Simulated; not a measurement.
**Meshes and cutoff for the phonons of PbS (Galena, Fm-3m)**

Aim: how dense must the meshes and how high the cutoff be for the phonons of PbS (Galena, Fm-3m)?

Method: DFT PBE, scalar-relativistic, plane waves, PAW.

This is a report of a sequence of runs, with most program output left out.

The database entry behind the starting cell differs from later determinations by our own check (about 0.1 % short), so it need not match the best structure at ambient conditions.

In doubt: the program warns that the response may not be converged on this k-mesh (steps 8, 9, 10, 11), which bears on the force constants and all frequencies.

## Step 1: The starting structure

It takes space group Fm-3m (No. 225, cubic). The conventional cell has a = 6.009 Å, b = 6.009 Å, c = 6.009 Å, α = 90.00°, β = 90.00°, γ = 90.00°. Nearest to Pb lie 6 S at 3.00 Å. S has 6 Pb at 3.00 Å nearest. Farther neighbours and most contacts between anions are not listed.

## Step 2: Relaxing to small forces for the phonons

Phonons need a cell at rest on their own settings, so the relaxation is repeated with tight tolerances on forces and stress on the k mesh and occupations of the first response run.

input.yaml

```yaml
crystal:
  lattice:
    - [0.0, 3.0045094529, 3.0045094529]
    - [3.0045094529, 0.0, 3.0045094529]
    - [3.0045094529, 3.0045094529, 0.0]
  atoms:
    - { symbol: Pb, position: [0.0, 0.0, 0.0] }
    - { symbol: S, position: [0.5, 0.5, 0.5] }
kpoints:
  mp_grid: { grid: [12, 12, 12] }
hamiltonian:
  xc: pbe
scf:
  occupations: { method: fixed }
output:
  forces: true
  stress: true
  eigenvalues: true
  write_density: true
  write_potential: true
  elf: true
  volumetric_format: npy
relax:
  adjacent_minimum: "off"
  f_tol: 0.001
  max_steps: 60
  cell: { stress_tol: 0.01 }
```

Command:

```console
$ dft run input.yaml --threads 4 --pin off --max-ram 7168MiB --backend cpu --events-out ev --progress --plain --runs-dir out
```

Wall time 2.1 s (4 threads of Arm Neoverse V1, shared host); peak memory 0.38 GiB; 7.4 s of CPU time.

Little changed from the start: no atom moved by 0.005 Å and no cell edge by 0.1 %.

Numbers from this step:

| Item | Value |
| --- | --- |
| pressure | -0.001170 GPa |
| gap on the k-mesh | 0.4926 eV |
| volume per atom | 27.12 Å³ |
| direct gap on mesh | 0.4926 eV |

Electrostatic potential energy in the ac plane of the conventional cell at fractional y = 0.000, with atoms of Pb and S within 0.2 Å of it. With pseudopotentials it is smooth inside the atoms' cores, unlike the true potential.

Ten even steps from '0' (-33 eV) to '9' (11 eV), each cell a mean:
```
20179951212898401
00589984226999720
46899998789999874
89999999999999998
99999999889999999
78999986457899998
24899850002799962
11599710210589821
31599711320489722
02799830100699841
57999863115899985
99999988778999999
99999999999999999
78999999999999987
13799997558999851
00389972114899600
30179950312798402
```
Columns run along a (6.0 Å; values clipped at the 3rd and 97th percentile), rows up along c (6.0 Å), edges of the conventional cell, whose origin can differ from the input's. Atoms in or near the plane, at fractional coordinates: Pb at (0.00, 0.00), Pb at (0.50, 0.50), S at (0.50, 0.00), S at (0.00, 0.50).

ELF in the ac plane of the conventional cell at fractional y = 0.000, with atoms of Pb and S within 0.2 Å of it. It is the smooth field of the valence electrons, not physical close to the nuclei.

Ten even steps from '0' (0.01) to '9' (0.84), each cell a mean:
```
02433797259952430
34422699999842343
44311479998621234
22100134554200122
54310012222100245
99741134443212689
99962244334324899
37973342003425995
16973341003425992
69973343124424997
99852244444313799
77521123332101467
33210123332100123
33211257776410123
44422589999731344
13433799679942442
01433796139952430
```
Columns run along a (6.0 Å), rows up along c (6.0 Å), edges of the conventional cell, whose origin can differ from the input's. Atoms in or near the plane, at fractional coordinates: Pb at (0.00, 0.00), Pb at (0.50, 0.50), S at (0.50, 0.00), S at (0.00, 0.50).

Valence density in the ac plane of the conventional cell at fractional y = 0.000, with atoms of Pb and S within 0.2 Å of it. It is the smooth field of the valence electrons, not physical close to the nuclei.

Ten steps, logarithmic in the rise over the least value, from '0' (0.05 × 1e0 e/Å³) to '9' (9.09 × 1e0 e/Å³), each cell a mean:
```
98532345445322479
76421235554311357
44210123433100134
22100012221000012
22100012221000012
43210124443100133
55321246775311345
45432358997422354
25432368997422454
55421257886422355
44311135654211234
32100012332100123
21100011221000012
32100012332100123
65311134443211245
87521245555322468
98632345245422479
```
Columns run along a (6.0 Å), rows up along c (6.0 Å), edges of the conventional cell, whose origin can differ from the input's. Atoms in or near the plane, at fractional coordinates: Pb at (0.00, 0.00), Pb at (0.50, 0.50), S at (0.50, 0.00), S at (0.00, 0.50).

The forces vanish by symmetry and the pressure is -0.001 GPa, within the tolerances set. The cell now holds 27.12 Å³/atom.

## Step 3: Response at finite wavevector

Stability and thermal properties need the whole zone. Linear response on a 4×4×4 q mesh gives force constants as far as a supercell of that size would, and the tensors from the zone-centre run are typed in so that the long-range dipole term is interpolated apart.

input.yaml, the sections that differ from step 2:

```yaml
output:
  eigenvalues: true
phonons:
  method: dfpt
  qmesh: [4, 4, 4]
  temperatures: { t_max: 1000, t_step: 50 }
  qpath:
    path:
      - [[0.0, 0.0, 0.0], [0.5, 0.0, 0.5], [0.625, 0.25, 0.625]]
      - [[0.375, 0.375, 0.75], [0.0, 0.0, 0.0], [0.5, 0.5, 0.5], [0.5, 0.25, 0.75], [0.5, 0.0, 0.5]]
    npoints: 10
  non_analytic_term:
    high_frequency_dielectric_tensor: [[15.8404, 0.0, 0.0], [0.0, 15.8404, 0.0], [0.0, 0.0, 15.8404]]
    born_effective_charges:
      - { species: Pb, tensor: [[4.4015, 0.0, 0.0], [0.0, 4.4015, 0.0], [0.0, 0.0, 4.4015]] }
      - { species: S, tensor: [[-4.4015, 0.0, 0.0], [0.0, -4.4015, 0.0], [0.0, 0.0, -4.4015]] }
    source: "zone-centre run at this cell"
# crystal, kpoints, hamiltonian, scf: as in step 2
# relax: removed
```

Wall time 4 min (4 threads); peak memory 2.9 GiB.

This step gave:

- sum-rule residual before enforcement: 3.98e-6 eV/Å²
- lowest frequency on the path: 0 cm⁻¹
- point group: m-3m
- highest frequency on the path or at a solved wavevector: 227.5 cm⁻¹
- mean frequency: 105.1 cm⁻¹
- Debye temperature (second moment): 225 K
- logarithmic mean frequency: 87.5 cm⁻¹
- highest optical mode at the zone centre (no LO-TO term): 41.8 cm⁻¹
- lowest optical zone-centre mode: 41.8 cm⁻¹
- lowest mode on the q mesh (acoustic modes at Γ apart): 31.26 cm⁻¹
- zero-point energy per atom: 19.55 meV
- heat capacity at 300 K: 24.26 J/(mol atoms K)
- vibrational entropy at 300 K: 46.94 J/(mol atoms K)

Frequencies (cm⁻¹) solved at each irreducible wavevector; negative means imaginary. Frequencies by wavevector, by row:

| q in reciprocal lattice units | star | mode 1 | mode 2 | mode 3 | mode 4 | mode 5 | mode 6 |
| --- | --- | --- | --- | --- | --- | --- | --- |
| 0 0 0 | 1 | 0 | 0 | 0 | 41.8 | 41.8 | 41.8 |
| 0 0 0.25 | 8 | 34.3 | 34.3 | 70.6 | 148.7 | 148.7 | 223.4 |
| 0 0 -0.5 | 4 | 47.8 | 47.8 | 102.8 | 182.7 | 182.7 | 225.6 |
| 0 0.25 0.25 | 6 | 31.3 | 31.3 | 74.8 | 82.9 | 82.9 | 204.4 |
| 0 0.25 -0.5 | 24 | 42.9 | 47.6 | 79.9 | 147.6 | 148.7 | 192.1 |
| 0 0.25 -0.25 | 12 | 44.3 | 45 | 88.8 | 101.8 | 176.5 | 214.6 |
| 0 -0.5 -0.5 | 3 | 36.1 | 36.1 | 45.9 | 84.4 | 84.4 | 105.6 |
| 0.25 -0.5 -0.25 | 6 | 47 | 47 | 67.4 | 103.2 | 103.2 | 191.9 |

Interpolated from a 4×4×4 q mesh, with the LO-TO term (at Γ the limit along the path; where Γ stands inside the path, tables give the limit on arrival). The phonon branches at the labelled points (cm⁻¹):

| point | branch 1 | branch 2 | branch 3 | branch 4 | branch 5 | branch 6 |
| --- | --- | --- | --- | --- | --- | --- |
| Γ | 0 | 0 | 0 | 42 | 42 | 204 |
| halfway | 31 | 31 | 75 | 83 | 83 | 204 |
| X | 36 | 36 | 46 | 84 | 84 | 106 |
| halfway | 38 | 47 | 49 | 106 | 110 | 124 |
| U | 41 | 48 | 69 | 113 | 142 | 178 |
| jump to K | 41 | 48 | 69 | 113 | 142 | 178 |
| halfway | 38 | 40 | 78 | 104 | 168 | 220 |
| Γ | 0 | 0 | 0 | 42 | 42 | 204 |
| halfway | 34 | 34 | 71 | 149 | 149 | 223 |
| L | 48 | 48 | 103 | 183 | 183 | 226 |
| halfway | 46 | 48 | 89 | 148 | 161 | 213 |
| W | 47 | 47 | 67 | 103 | 103 | 192 |
| halfway | 43 | 47 | 53 | 101 | 110 | 153 |
| X | 36 | 36 | 46 | 84 | 84 | 106 |

Symmetry leaves 8 wavevectors to solve. The lowest mode among them, the acoustic zeros apart, lies at q = (0, 0.25, 0.25) and is real, 31.3 cm⁻¹.

## Step 4: Another q mesh, q mesh 2×2×2

The q mesh is changed to 2×2×2, to see how far the force constants must reach.

input.yaml: that of step 3 with these lines changed.

```diff
@@ -18,3 +18,3 @@
   method: dfpt
-  qmesh: [4, 4, 4]
+  qmesh: [2, 2, 2]
   temperatures: { t_max: 1000, t_step: 50 }
```

It took 37 s on 4 threads; peak memory 1.1 GiB; 2.4 min of CPU time.

This step gave:

| Quantity | Value |
| --- | --- |
| highest frequency on the path or at a solved wavevector | 225.6 cm⁻¹ |
| mean frequency | 103.6 cm⁻¹ |
| Debye temperature (second moment) | 219 K |
| logarithmic mean frequency | 87.4 cm⁻¹ |
| lowest mode on the q mesh (acoustic modes at Γ apart) | 36.13 cm⁻¹ |
| zero-point energy per atom | 19.26 meV |
| heat capacity at 300 K | 24.30 J/(mol atoms K) |
| vibrational entropy at 300 K | 46.95 J/(mol atoms K) |

Frequencies (cm⁻¹) solved at each irreducible wavevector; negative means imaginary. Frequencies by wavevector, by row:

| q in reciprocal lattice units | star | mode 1 | mode 2 | mode 3 | mode 4 | mode 5 | mode 6 |
| --- | --- | --- | --- | --- | --- | --- | --- |
| 0 0 0 | 1 | 0 | 0 | 0 | 41.8 | 41.8 | 41.8 |
| 0 0 -0.5 | 4 | 47.8 | 47.8 | 102.8 | 182.7 | 182.7 | 225.6 |
| 0 -0.5 -0.5 | 3 | 36.1 | 36.1 | 45.9 | 84.4 | 84.4 | 105.6 |

Interpolated from a 2×2×2 q mesh, rough between the solved points, with the LO-TO term (at Γ the limit along the path; where Γ stands inside the path, tables give the limit on arrival). The phonon branches at the labelled points (cm⁻¹):

| point | branch 1 | branch 2 | branch 3 | branch 4 | branch 5 | branch 6 |
| --- | --- | --- | --- | --- | --- | --- |
| Γ | 0 | 0 | 0 | 42 | 42 | 204 |
| halfway | 43 | 43 | 55 | 119 | 119 | 189 |
| X | 36 | 36 | 46 | 84 | 84 | 106 |
| halfway | 36 | 45 | 50 | 98 | 104 | 116 |
| U | 37 | 56 | 62 | 126 | 137 | 143 |
| jump to K | 37 | 56 | 62 | 126 | 137 | 143 |
| halfway | 31 | 52 | 75 | 140 | 146 | 208 |
| Γ | 0 | 0 | 0 | 42 | 42 | 204 |
| halfway | 36 | 36 | 74 | 132 | 132 | 215 |
| L | 48 | 48 | 103 | 183 | 183 | 226 |
| halfway | 42 | 51 | 85 | 157 | 161 | 189 |
| W | 51 | 54 | 54 | 134 | 134 | 137 |
| halfway | 44 | 44 | 52 | 110 | 114 | 122 |
| X | 36 | 36 | 46 | 84 | 84 | 106 |

The mean frequency is 103.6 cm⁻¹, -1.5 cm⁻¹ against the base run.

On this path the spectrum ends at 226 cm⁻¹ (at L). No branch goes imaginary on this path.

## Step 5: Another q mesh, q mesh 3×3×3

The q mesh is changed to 3×3×3, to see how far the force constants must reach.

input.yaml: that of step 4 with these lines changed.

```diff
@@ -18,3 +18,3 @@
   method: dfpt
-  qmesh: [2, 2, 2]
+  qmesh: [3, 3, 3]
   temperatures: { t_max: 1000, t_step: 50 }
```

Elapsed: 1.8 min, on 4 threads; peak memory 1.7 GiB.

Frequencies (cm⁻¹) solved at each irreducible wavevector; negative means imaginary. Frequencies by wavevector, by row:

| q in reciprocal lattice units | star | mode 1 | mode 2 | mode 3 | mode 4 | mode 5 | mode 6 |
| --- | --- | --- | --- | --- | --- | --- | --- |
| 0 0 0 | 1 | 0 | 0 | 0 | 41.8 | 41.8 | 41.8 |
| 0 0 0.3333 | 8 | 41.6 | 41.6 | 87.5 | 168.5 | 168.5 | 225.5 |
| 0 0.3333 0.3333 | 6 | 35.1 | 35.1 | 71.7 | 85.5 | 85.5 | 180.5 |
| 0 0.3333 -0.3333 | 12 | 45 | 48.6 | 80 | 105.9 | 162.5 | 196.6 |

## Step 6: Another q mesh, q mesh 6×6×6

The q mesh is changed to 6×6×6, to see how far the force constants must reach.

input.yaml: that of step 5 with these lines changed.

```diff
@@ -18,3 +18,3 @@
   method: dfpt
-  qmesh: [3, 3, 3]
+  qmesh: [6, 6, 6]
   temperatures: { t_max: 1000, t_step: 50 }
```

It took 13 min on 4 threads; peak memory 2.9 GiB; 50 min of CPU time.

The mean frequency is 105.1 cm⁻¹, +0.0 cm⁻¹ against the base run.

## Step 7: Side by side

Times are for 4 threads of Arm Neoverse V1, shared host. Results by setting:

| no. | q mesh | k-mesh | lowest frequency on the path (cm⁻¹) | time | memory (GiB) |
| --- | --- | --- | --- | --- | --- |
| 1 | 2×2×2 | 12×12×12 | 0 | 37 s | 1.1 |
| 2 | 3×3×3 | 12×12×12 | -11.80 | 1.8 min | 1.7 |
| 3 | 6×6×6 | 12×12×12 | 0 | 13 min | 2.9 |

The phonon density of states has structure finer than the step of the table below, so its rows give means over 10 cm⁻¹, whole bins alone (the curve runs from 1 to 227 cm⁻¹). Peaks (cm⁻¹: height): 2×2×2, 12×12×12 41.0: 0.140, 151.0: 0.0466, 207.0: 0.0281; 3×3×3, 12×12×12 49.0: 0.185, 89.0: 0.0467, 223.0: 0.0448; 6×6×6, 12×12×12 47.0: 0.209, 87.0: 0.0415, 217.0: 0.0343.

The runs together. Table of phonon density of states by wavenumber; means over each step; values in 1/cm⁻¹/cell:

| wavenumber (cm⁻¹) | 2×2×2, 12×12×12 | 3×3×3, 12×12×12 | 6×6×6, 12×12×12 |
| --- | --- | --- | --- |
| 10 | 2.8e-4 | 0.00330 | 8.9e-4 |
| 20 | 0.00305 | 0.00777 | 0.00565 |
| 30 | 0.0168 | 0.0194 | 0.0189 |
| 40 | 0.100 | 0.0818 | 0.0952 |
| 50 | 0.0787 | 0.0914 | 0.0846 |
| 60 | 0.0306 | 0.0105 | 0.00943 |
| 70 | 0.0265 | 0.0230 | 0.0263 |
| 80 | 0.0279 | 0.0355 | 0.0348 |
| 90 | 0.0176 | 0.0407 | 0.0323 |
| 100 | 0.0114 | 0.0300 | 0.0272 |
| 110 | 0.0122 | 0.0275 | 0.0285 |
| 120 | 0.0224 | 0.0213 | 0.0208 |
| 130 | 0.0336 | 0.0192 | 0.0191 |
| 140 | 0.0429 | 0.0188 | 0.0193 |
| 150 | 0.0457 | 0.0191 | 0.0207 |
| 160 | 0.0373 | 0.0202 | 0.0237 |
| 170 | 0.0242 | 0.0223 | 0.0297 |
| 180 | 0.0147 | 0.0220 | 0.0201 |
| 190 | 0.0116 | 0.0155 | 0.0128 |
| 200 | 0.0160 | 0.0130 | 0.0184 |
| 210 | 0.0206 | 0.0155 | 0.0228 |
| 220 | 0.00581 | 0.0294 | 0.0278 |

The runs together, line Pb. Table of partial phonon density of states, Pb by wavenumber; read off at these points; values in 1/cm⁻¹/cell:

| wavenumber (cm⁻¹) | 2×2×2, 12×12×12 | 3×3×3, 12×12×12 | 6×6×6, 12×12×12 |
| --- | --- | --- | --- |
| -10.0 | 0 | 0.00186 | 0 |
| -5.0 | 2.7e-6 | 6.1e-4 | 2.5e-6 |
| 0.0 | 9.7e-5 | 3.0e-4 | 9.7e-5 |
| 5.0 | 5.6e-6 | 0.00166 | 3.3e-5 |
| 10.0 | 1.9e-4 | 0.00308 | 9.9e-4 |
| 15.0 | 0.00110 | 0.00546 | 0.00245 |
| 20.0 | 0.00317 | 0.00607 | 0.0053 |
| 25.0 | 0.00629 | 0.0124 | 0.00974 |
| 30.0 | 0.0155 | 0.0175 | 0.0172 |
| 35.0 | 0.0499 | 0.0409 | 0.0438 |
| 40.0 | 0.115 | 0.0773 | 0.0889 |
| 40.8 | 0.117 | 0.0829 | 0.0968 |
| 45.0 | 0.0889 | 0.138 | 0.163 |
| 47.1 | 0.0831 | 0.154 | 0.166 |
| 50.0 | 0.0798 | 0.0948 | 0.0731 |
| 55.0 | 0.0578 | 0.00742 | 0.00466 |
| 60.0 | 0.0260 | 0.00938 | 0.00965 |
| 65.0 | 0.0225 | 0.0137 | 0.0131 |
| 70.0 | 0.0241 | 0.0201 | 0.0250 |
| 75.0 | 0.0264 | 0.0274 | 0.0304 |
| 80.0 | 0.0276 | 0.0303 | 0.0301 |
| 85.0 | 0.0190 | 0.0296 | 0.0313 |
| 90.0 | 0.0139 | 0.0284 | 0.0221 |
| 95.0 | 0.00994 | 0.0158 | 0.0122 |
| 100.0 | 0.00522 | 0.00826 | 0.00629 |
| 105.0 | 5.2e-4 | 0.00222 | 0.00128 |
| 110.0 | 6.0e-5 | 4.7e-4 | 5.4e-4 |
| 115.0 | 9.4e-5 | 3.3e-4 | 4.6e-4 |
| 120.0 | 8.2e-5 | 2.4e-4 | 6.6e-4 |
| 125.0 | 1.2e-4 | 2.6e-4 | 4.3e-4 |
| 130.0 | 1.1e-4 | 1.6e-4 | 1.9e-4 |
| 135.0 | 1.5e-4 | 1.9e-4 | 5.4e-4 |
| 140.0 | 1.5e-4 | 1.5e-4 | 4.0e-4 |
| 145.0 | 1.4e-4 | 9.3e-5 | 2.0e-4 |
| 150.0 | 1.7e-4 | 1.0e-4 | 3.5e-4 |
| 155.0 | 1.7e-4 | 1.0e-4 | 3.6e-4 |
| 160.0 | 1.7e-4 | 7.0e-5 | 2.0e-4 |
| 165.0 | 1.6e-4 | 5.0e-5 | 2.8e-4 |
| 170.0 | 1.7e-4 | 7.4e-5 | 1.8e-4 |
| 175.0 | 1.6e-4 | 4.5e-5 | 1.6e-4 |
| 180.0 | 2.2e-4 | 4.1e-5 | 8.2e-5 |
| 185.0 | 2.0e-4 | 4.0e-5 | 7.4e-5 |
| 190.0 | 2.6e-4 | 4.9e-5 | 1.0e-4 |
| 195.0 | 3.5e-4 | 3.0e-5 | 9.2e-5 |
| 200.0 | 4.6e-4 | 5.0e-5 | 1.3e-4 |
| 205.0 | 0.00128 | 1.6e-4 | 2.4e-4 |
| 210.0 | 0.00102 | 3.2e-4 | 4.1e-4 |
| 215.0 | 3.2e-4 | 5.3e-4 | 9.1e-4 |
| 220.0 | 8.0e-5 | 8.1e-4 | 0.00120 |
| 225.0 | 8.8e-6 | 9.0e-4 | 4.8e-4 |
| 230.0 | 0 | 1.3e-4 | 2.0e-5 |
| 235.0 | 0 | 7.1e-6 | 0 |

## Step 8: Another k mesh, k-mesh 4×4×4, q mesh 2×2×2

The k mesh is changed to 4×4×4 on a small fixed q mesh, to find the coarsest that serves.

input.yaml, the sections that differ from step 6:

```yaml
kpoints:
  mp_grid: { grid: [4, 4, 4] }
phonons:
  method: dfpt
  dielectric: true
  rigid_motions: translations
  qmesh: [2, 2, 2]
  temperatures: { t_max: 1000, t_step: 50 }
  qpath:
    path:
      - [[0.0, 0.0, 0.0], [0.5, 0.0, 0.5], [0.625, 0.25, 0.625]]
      - [[0.375, 0.375, 0.75], [0.0, 0.0, 0.0], [0.5, 0.5, 0.5], [0.5, 0.25, 0.75], [0.5, 0.0, 0.5]]
    npoints: 10
# crystal, hamiltonian, scf, output: as in step 6
```

It took 11 s on 4 threads; peak memory 0.5 GiB.

The run finished; it serves as a test, and its numbers are not taken as the result.

## Step 9: Another k mesh, k-mesh 6×6×6, q mesh 2×2×2

The k mesh is changed to 6×6×6 on a small fixed q mesh, to find the coarsest that serves.

input.yaml: that of step 8 with these lines changed.

```diff
@@ -9,3 +9,3 @@
 kpoints:
-  mp_grid: { grid: [4, 4, 4] }
+  mp_grid: { grid: [6, 6, 6] }
 hamiltonian:
```

The job ended after 15 s (4 threads; peak memory 0.55 GiB; 54 s of CPU time).

The run finished; it serves as a test, and its numbers are not taken as the result.

## Step 10: Another k mesh, k-mesh 8×8×8, q mesh 2×2×2

The k mesh is changed to 8×8×8 on a small fixed q mesh, to find the coarsest that serves.

input.yaml: that of step 9 with these lines changed.

```diff
@@ -9,3 +9,3 @@
 kpoints:
-  mp_grid: { grid: [6, 6, 6] }
+  mp_grid: { grid: [8, 8, 8] }
 hamiltonian:
```

The job ended after 25 s (4 threads; peak memory 0.73 GiB).

The highest optical mode at the zone centre (no LO-TO term) is 36.6 cm⁻¹, -5.2 cm⁻¹ against the base run.

The log warns of the k mesh: “the force constants stand on the 8×8×8 k-mesh, whose period is 10.51 times the interband length at k = (0.0000, 0.0000, -0.5000), direct gap 0.493 eV, under 14: take them and everything formed from them as unconverged”.

## Step 11: Another k mesh, q mesh 2×2×2

The k mesh is changed to 12×12×12 on a small fixed q mesh, to find the coarsest that serves.

input.yaml: that of step 10 with these lines changed.

```diff
@@ -9,3 +9,3 @@
 kpoints:
-  mp_grid: { grid: [8, 8, 8] }
+  mp_grid: { grid: [12, 12, 12] }
 hamiltonian:
```

It took 62 s on 4 threads; peak memory 1.4 GiB; 4 min of CPU time.

Frequencies (cm⁻¹) solved at each irreducible wavevector; negative means imaginary. Frequencies by wavevector, by row:

| q in reciprocal lattice units | star | mode 1 | mode 2 | mode 3 | mode 4 | mode 5 | mode 6 |
| --- | --- | --- | --- | --- | --- | --- | --- |
| 0 0 0 | 1 | 0 | 0 | 0 | 41.8 | 41.8 | 41.8 |
| 0 0 -0.5 | 4 | 47.8 | 47.8 | 102.8 | 182.7 | 182.7 | 225.6 |
| 0 -0.5 -0.5 | 3 | 36.1 | 36.1 | 45.9 | 84.4 | 84.4 | 105.6 |

The highest optical mode at the zone centre (no LO-TO term) is 41.8 cm⁻¹, +0.0 cm⁻¹ against the base run.

The log warns of the k mesh: “the force constants stand on the 12×12×12 k-mesh, whose period is 12.37 times the interband length at k = (0.0000, 0.0000, -0.5000), direct gap 0.493 eV, under 14: take them and everything formed from them as unconverged”.

## Step 12: Another k mesh, k-mesh 18×18×18, q mesh 2×2×2

The k mesh is changed to 18×18×18 on a small fixed q mesh, to find the coarsest that serves.

input.yaml: that of step 11 with these lines changed.

```diff
@@ -9,3 +9,3 @@
 kpoints:
-  mp_grid: { grid: [12, 12, 12] }
+  mp_grid: { grid: [18, 18, 18] }
 hamiltonian:
```

The job ended after 2.9 min (4 threads; peak memory 2.7 GiB).

Frequencies (cm⁻¹) solved at each irreducible wavevector; negative means imaginary. Frequencies by wavevector, by row:

| q in reciprocal lattice units | star | mode 1 | mode 2 | mode 3 | mode 4 | mode 5 | mode 6 |
| --- | --- | --- | --- | --- | --- | --- | --- |
| 0 0 0 | 1 | 0 | 0 | 0 | 42.4 | 42.4 | 42.4 |
| 0 0 -0.5 | 4 | 47.8 | 47.8 | 102.8 | 182.7 | 182.7 | 225.6 |
| 0 -0.5 -0.5 | 3 | 36.1 | 36.1 | 46.1 | 84.4 | 84.4 | 106.1 |

The highest optical mode at the zone centre (no LO-TO term) is 42.4 cm⁻¹, +0.6 cm⁻¹ against the base run.

[end of part 1 of 2]

[Logs are printed without paths, hosts, clocks, repeated set-up lines and the standing remarks that a program may print on its own settings, such as how far it seeks lower states.]

[Hosts, paths, dates, database ids (printed as entryN), source tags and the programs' standing remarks are cut or masked in the printed files.]
